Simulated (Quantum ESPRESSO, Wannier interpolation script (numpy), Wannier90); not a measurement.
# Fe3Si: intrinsic Hall effects, part 2 of 4

Wanted: a Wannier model of Fe3Si with spin–orbit coupling, checked against the run, and its Hall response.

Quantum ESPRESSO and Wannier90; PBE, plane waves, spinors with spin–orbit coupling; Wannier interpolation.

So far. Step 2 (Self-consistent run): The run ends ferromagnetic, in the typed pattern.

The database entry behind the starting cell is an old determination (1945), so it need not match the best structure at ambient conditions.

## Step 7: Check of the interpolation

Level of this step: PBE plane-wave DFT on spinors with spin-orbit coupling, PseudoDojo norm-conserving fully relativistic potentials; Wannier interpolation (Wannier90).

Before any sum the model is held against the path.

Contents of w.win:

```
(the same file with)
geninterp = true
```

Launch:

```
$ OMP_NUM_THREADS=1 postw90.x w > geninterp.out
```

The program printed:

```text
[excerpt: banners, tables of k-points and intermediate centres left out]
                                    SYSTEM
                                    ------
                              Lattice Vectors (Ang)
                    a_1     0.000000   2.827500   2.827500
                    a_2     2.827500   0.000000   2.827500
                    a_3     2.827500   2.827500   0.000000
                   Unit Cell Volume:      45.21035  (Ang^3)
                        Reciprocal-Space Vectors (Ang^-1)
                    b_1    -1.111085   1.111085   1.111085
                    b_2     1.111085  -1.111085   1.111085
                    b_3     1.111085   1.111085  -1.111085
 *----------------------------------------------------------------------------*
 |   Site       Fractional Coordinate          Cartesian Coordinate (Ang)     |
 +----------------------------------------------------------------------------+
 | fe   1   0.50000   0.50000   0.50000   |    2.82750   2.82750   2.82750    |
 | fe   2   0.25000   0.25000   0.25000   |    1.41375   1.41375   1.41375    |
 | fe   3   0.75000   0.75000   0.75000   |    4.24125   4.24125   4.24125    |
 | si   1   0.00000   0.00000   0.00000   |    0.00000   0.00000   0.00000    |
 *----------------------------------------------------------------------------*
 *-------------------------------- POSTW90 -----------------------------------*
 |  Number of Wannier Functions               :                62             |
 |  Number of electrons per state             :                 1             |
 |  Scissor shift applied to conduction bands :             0.000             |
 |  Number of valence bands                   :       not defined             |
 |  Fermi energy (eV)                         :             0.000             |
[... cut ...]
 |  Global interpolation k-points defined     :                 F             |
 *----------------------------------------------------------------------------*
 *----------------------------------------------------------------------------*
 *------------------------Generic Band Interpolation--------------------------*
 |  Compute Properties at given k-points      :                 T             |
 |  Calculate band gradients                  :                 F             |
 |  Write data into a single file             :                 T             |
 *----------------------------------------------------------------------------*
 *---------------------------------- K-MESH ----------------------------------*
 +----------------------------------------------------------------------------+
 |                    Distance to Nearest-Neighbour Shells                    |
 |                    ------------------------------------                    |
 |          Shell             Distance (Ang^-1)          Multiplicity         |
 |          -----             -----------------          ------------         |
 +----------------------------------------------------------------------------+
 | The b-vectors are chosen automatically                                     |
 | The following shells are used:                       1                     |
 +----------------------------------------------------------------------------+
 |                        Shell   # Nearest-Neighbours                        |
 |                        -----   --------------------                        |
 |                          1               8                                 |
 +----------------------------------------------------------------------------+
 | Completeness relation is fully satisfied [Eq. (B1), PRB 56, 12847 (1997)]  |
 +----------------------------------------------------------------------------+
 |                  b_k Vectors (Ang^-1) and Weights (Ang^2)                  |
 |                  ----------------------------------------                  |
 |            No.         b_k(x)      b_k(y)      b_k(z)        w_b           |
 |            ---        --------------------------------     --------        |
 +----------------------------------------------------------------------------+
 |                           b_k Directions (Ang^-1)                          |
 |                           -----------------------                          |
 |            No.           x           y           z                         |
 |            ---        --------------------------------                     |
 +----------------------------------------------------------------------------+
 Reading restart information from file w.chk :
 written on   at 21:53:44 ... done
 *---------------------------------------------------------------------------*
 |                      Generic Band Interpolation routines                  |
 *---------------------------------------------------------------------------*
 |                                All done.                                  |
 *---------------------------------------------------------------------------*
 *===========================================================================*
 *===========================================================================*
 All done: postw90 exiting
```

Wannier model against the run's bands. Electronic bands along the path, in eV, zero at the Fermi level; # counts the bands kept:

```csv
point,#23,#24,#25,#26,#27,#28,#29,#30
Γ,-0.44,0.58,0.60,0.62,1.53,1.53,1.65,1.65
halfway,-0.46,-0.18,-0.17,0.34,1.11,1.41,1.48,1.55
X,-0.56,-0.55,-0.47,-0.34,-0.33,0.06,0.15,0.60
halfway,-0.55,-0.50,-0.44,-0.40,-0.26,0.06,0.36,0.41
U,-0.79,-0.58,-0.52,-0.34,-0.08,0.10,0.27,0.89
halfway,-0.80,-0.75,-0.68,-0.24,-0.10,0.20,0.31,0.98
K,-0.81,-0.58,-0.52,-0.34,-0.08,0.11,0.26,0.87
halfway,-0.42,-0.40,0.00,0.09,1.32,1.35,1.43,1.45
Γ,-0.44,0.58,0.60,0.62,1.53,1.53,1.65,1.65
halfway,-0.52,-0.02,0.08,0.09,1.29,1.43,1.44,1.55
L,-0.84,-0.72,-0.49,-0.47,-0.45,1.14,1.15,1.37
```

The same for DFT:

| point | #23 | #24 | #25 | #26 | #27 | #28 | #29 | #30 |
| --- | --- | --- | --- | --- | --- | --- | --- | --- |
| Γ | -0.44 | 0.58 | 0.60 | 0.62 | 1.53 | 1.53 | 1.65 | 1.65 |
| X | -0.56 | -0.55 | -0.47 | -0.34 | -0.33 | 0.06 | 0.15 | 0.60 |
| U | -0.79 | -0.59 | -0.51 | -0.35 | -0.08 | 0.11 | 0.32 | 0.89 |
| K | -0.80 | -0.59 | -0.51 | -0.35 | -0.08 | 0.11 | 0.32 | 0.88 |
| Γ | -0.44 | 0.58 | 0.60 | 0.62 | 1.53 | 1.53 | 1.65 | 1.65 |
| L | -0.84 | -0.72 | -0.49 | -0.47 | -0.45 | 1.14 | 1.15 | 1.37 |

Numbers from this step:

```yaml
miss_along_the_path_near_the_fermi_energy_r_m_s: 0.0086 eV
miss_along_the_path_near_the_fermi_energy_largest: 0.0748 eV
```

## Step 8: Hall conductivity by postw90

postw90 sums the same curvature point by point at zero temperature, here on a coarse mesh as a check of size and sign.

Contents of w.win:

```
(the same file with)
berry = true
berry_task = ahc
berry_kmesh = 12 12 12
berry_curv_adpt_kmesh = 3
berry_curv_adpt_kmesh_thresh = 100
fermi_energy_min = 16.6602
fermi_energy_max = 18.6602
fermi_energy_step = 0.1
```

Launch:

```
$ OMP_NUM_THREADS=1 mpirun -n 4 postw90.x w > ahc.out
```

The program printed:

```text
[excerpt: banners, tables of k-points and intermediate centres left out]
                                    SYSTEM
                                    ------
                              Lattice Vectors (Ang)
                    a_1     0.000000   2.827500   2.827500
                    a_2     2.827500   0.000000   2.827500
                    a_3     2.827500   2.827500   0.000000
                   Unit Cell Volume:      45.21035  (Ang^3)
                        Reciprocal-Space Vectors (Ang^-1)
                    b_1    -1.111085   1.111085   1.111085
                    b_2     1.111085  -1.111085   1.111085
                    b_3     1.111085   1.111085  -1.111085
 *----------------------------------------------------------------------------*
 |   Site       Fractional Coordinate          Cartesian Coordinate (Ang)     |
 +----------------------------------------------------------------------------+
 | fe   1   0.50000   0.50000   0.50000   |    2.82750   2.82750   2.82750    |
 | fe   2   0.25000   0.25000   0.25000   |    1.41375   1.41375   1.41375    |
 | fe   3   0.75000   0.75000   0.75000   |    4.24125   4.24125   4.24125    |
 | si   1   0.00000   0.00000   0.00000   |    0.00000   0.00000   0.00000    |
 *----------------------------------------------------------------------------*
 *-------------------------------- POSTW90 -----------------------------------*
 |  Number of Wannier Functions               :                62             |
 |  Number of electrons per state             :                 1             |
 |  Scissor shift applied to conduction bands :             0.000             |
 |  Number of valence bands                   :       not defined             |
 |  Fermi energy     :      21 steps from   16.660 to   18.660 eV             |
[... cut ...]
 ==========     0.0809    -0.5679  -137.6070
 Fermi energy (ev):   17.6602
  Points triggering refinement:    0( 0.00%)
 AHC (S/cm)       x          y          z
 ==========     0.8618    10.0871  -271.6506
 Fermi energy (ev):   17.7602
  Points triggering refinement:    8( 0.46%)
 AHC (S/cm)       x          y          z
 ==========     0.8858     8.7969  -275.3623
 Fermi energy (ev):   17.8602
  Points triggering refinement:    0( 0.00%)
 AHC (S/cm)       x          y          z
 ==========    -0.6954    -0.9449  -214.1655
 Fermi energy (ev):   17.9602
  Points triggering refinement:    0( 0.00%)
 AHC (S/cm)       x          y          z
 ==========     1.9983   -19.8213   -53.0517
 Fermi energy (ev):   18.0602
  Points triggering refinement:    0( 0.00%)
 AHC (S/cm)       x          y          z
 ==========   -49.8144    41.4512  -109.2900
 Fermi energy (ev):   18.1602
  Points triggering refinement:    3( 0.17%)
 AHC (S/cm)       x          y          z
 ==========   -27.7384     9.6044  -169.6654
 Fermi energy (ev):   18.2602
  Points triggering refinement:    0( 0.00%)
 AHC (S/cm)       x          y          z
 ==========    -9.0123    31.0461    35.3764
 Fermi energy (ev):   18.3602
  Points triggering refinement:   12( 0.69%)
 AHC (S/cm)       x          y          z
 ==========    -4.1878    -5.3051  -226.9010
 Fermi energy (ev):   18.4602
  Points triggering refinement:    0( 0.00%)
 AHC (S/cm)       x          y          z
 ==========    -0.9597     0.0418   -67.2480
 Fermi energy (ev):   18.5602
  Points triggering refinement:    4( 0.23%)
 AHC (S/cm)       x          y          z
 ==========   -18.4552     6.1643  -239.6681
 Fermi energy (ev):   18.6602
  Points triggering refinement:    5( 0.29%)
 AHC (S/cm)       x          y          z
 ==========    27.7056   -25.1083  -132.4375
 *===========================================================================*
 *===========================================================================*
 All done: postw90 exiting
```

T = 0 K, mesh [12, 12, 12]. Table of anomalous Hall conductivity by shift of the Fermi energy, zero at the Fermi energy typed for the model:

| shift of the Fermi energy (eV) | yz (S/cm) | zx (S/cm) | xy (S/cm) |
| --- | --- | --- | --- |
| -1.000 | 1.3 | 3.5 | -303 |
| -0.900 | -8.4 | -11.5 | -478 |
| -0.800 | -11.1 | 11.2 | -329 |
| -0.700 | 9.1 | 6.6 | -461 |
| -0.600 | 68.1 | 31.5 | -384 |
| -0.500 | 30 | -32.4 | -1714 |
| -0.400 | -6.3 | 11.8 | -1161 |
| -0.300 | 4.7 | -0.3 | -474 |
| -0.200 | 2 | -4.1 | -182 |
| -0.100 | 0.1 | -0.6 | -138 |
| 0.000 | 0.9 | 10.1 | -272 |
| 0.100 | 0.9 | 8.8 | -275 |
| 0.200 | -0.7 | -0.9 | -214 |
| 0.300 | 2 | -19.8 | -53.1 |
| 0.400 | -49.8 | 41.5 | -109 |
| 0.500 | -27.7 | 9.6 | -170 |
| 0.600 | -9 | 31 | 35.4 |
| 0.700 | -4.2 | -5.3 | -227 |
| 0.800 | -1 | 0 | -67.2 |
| 0.900 | -18.5 | 6.2 | -240 |
| 1.000 | 27.7 | -25.1 | -132 |

The scan is centred on the Fermi energy typed for the model. At zero temperature and on this coarse mesh it is a rough check: at zero shift it gives (1, 10, -272) S/cm, and the dense sum at 300 K, made further on, gives (0, 0, -199) at a Fermi energy moved by +25 meV.

[end of part 2 of 4]

[Logs and program files are shortened in this print: banners, set-up blocks, solver, clock and traceback lines can be left out without a mark of their own.]

[Logs are printed without paths, hosts, clocks, repeated set-up lines and the standing remarks that a program may print on its own settings, such as how far it seeks lower states.]

[Hosts, paths, dates, database ids (printed as entryN), source tags and the programs' standing remarks are cut or masked in the printed files.]

[Where a cell is said to come from a database of computed structures, the database is the Materials Project.]

[Lattice constants of own cells that a recipe calls measured were typed without a cited source.]

[This study's Quantum ESPRESSO runs used version 7.5.]
